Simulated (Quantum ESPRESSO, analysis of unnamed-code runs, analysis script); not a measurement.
Records of electronic-structure calculations.

### How much does a low cutoff cost Si_Al in AlN (P6_3mc)? (Quantum ESPRESSO)

The cell holds 144 atoms: 71 Al, 72 N and 1 Si. Cell: a = 10.791 Å, b = 10.791 Å, c = 14.967 Å, α = 90.0°, β = 90.0°, γ = 120.0°. It derives from AlN (space group P6_3mc). Nearest the centre at fractional (0.667, 0.500, 0.500): Si122 at 0.01 Å, N132 at 1.78 Å, N94 at 1.78 Å, N131 at 1.78 Å, N128 at 1.80 Å, Al126 at 3.08 Å, Al125 at 3.08 Å, Al114 at 3.08 Å.

```
method                                   : Quantum ESPRESSO plane-wave DFT, PBEsol, GBRV 1.5 PBEsol potentials; relaxation of all atoms of a defect supercell (and 2 further levels or steps)
program                                  : Quantum ESPRESSO 7.5 and analysis script
settings of one run                      : k points one point (1/4, 1/4, 1/4), cutoff 544.228 eV, 293 bands, valence N: 5.0, Si: 4.0, Al: 3.0 e, potential kinds N: us, Si: us, Al: us, pp set GBRV 1.5 PBEsol, ecut scale 0.9, cell from relaxed with Quantum ESPRESSO at this level in an earlier run
cost                                     : 4 runs, 75 min in all on 4 MPI ranks of Arm Neoverse V2, shared host (the runs of this entry)
notes                                    : The program’s warnings: SCF correction compared to forces is large and the system is metallic, specify occupations. Of the steps between neighbouring charges, (+1/0) (4.74 eV) lies outside the gap. Where such a step puts a carrier into a host band, it costs more at these k-points than at the band edge (no band-filling term is applied), and its value means little; where the carrier stays bound, the too small gap or a large relaxation puts the step outside. What this leaves open: one k-point off the zone centre stands for the whole zone; the host was not tested for a distortion of lower energy; PBEsol makes the gap too small and tends to spread out bound carriers.
difference in the gap                    : 0.037 eV
largest difference in a level            : 0.025 eV
largest difference in a formation energy : 0.022 eV
```

The corrected levels differ by at most 0.025 eV, the gaps by 0.037 eV and the formation energies by 0.022 eV. The cutoff of 27 Ry gives no stable level inside the gap between charges 0 and +1 (the lowest state changes at (+1/0) 4.71 eV), in a gap of 4.04 eV.

[Logs are printed without paths, hosts, clocks, repeated set-up lines and the standing remarks that a program may print on its own settings, such as how far it seeks lower states.]

[Hosts, paths, dates, database ids (printed as entryN), source tags and the programs' standing remarks are cut or masked in the printed files.]
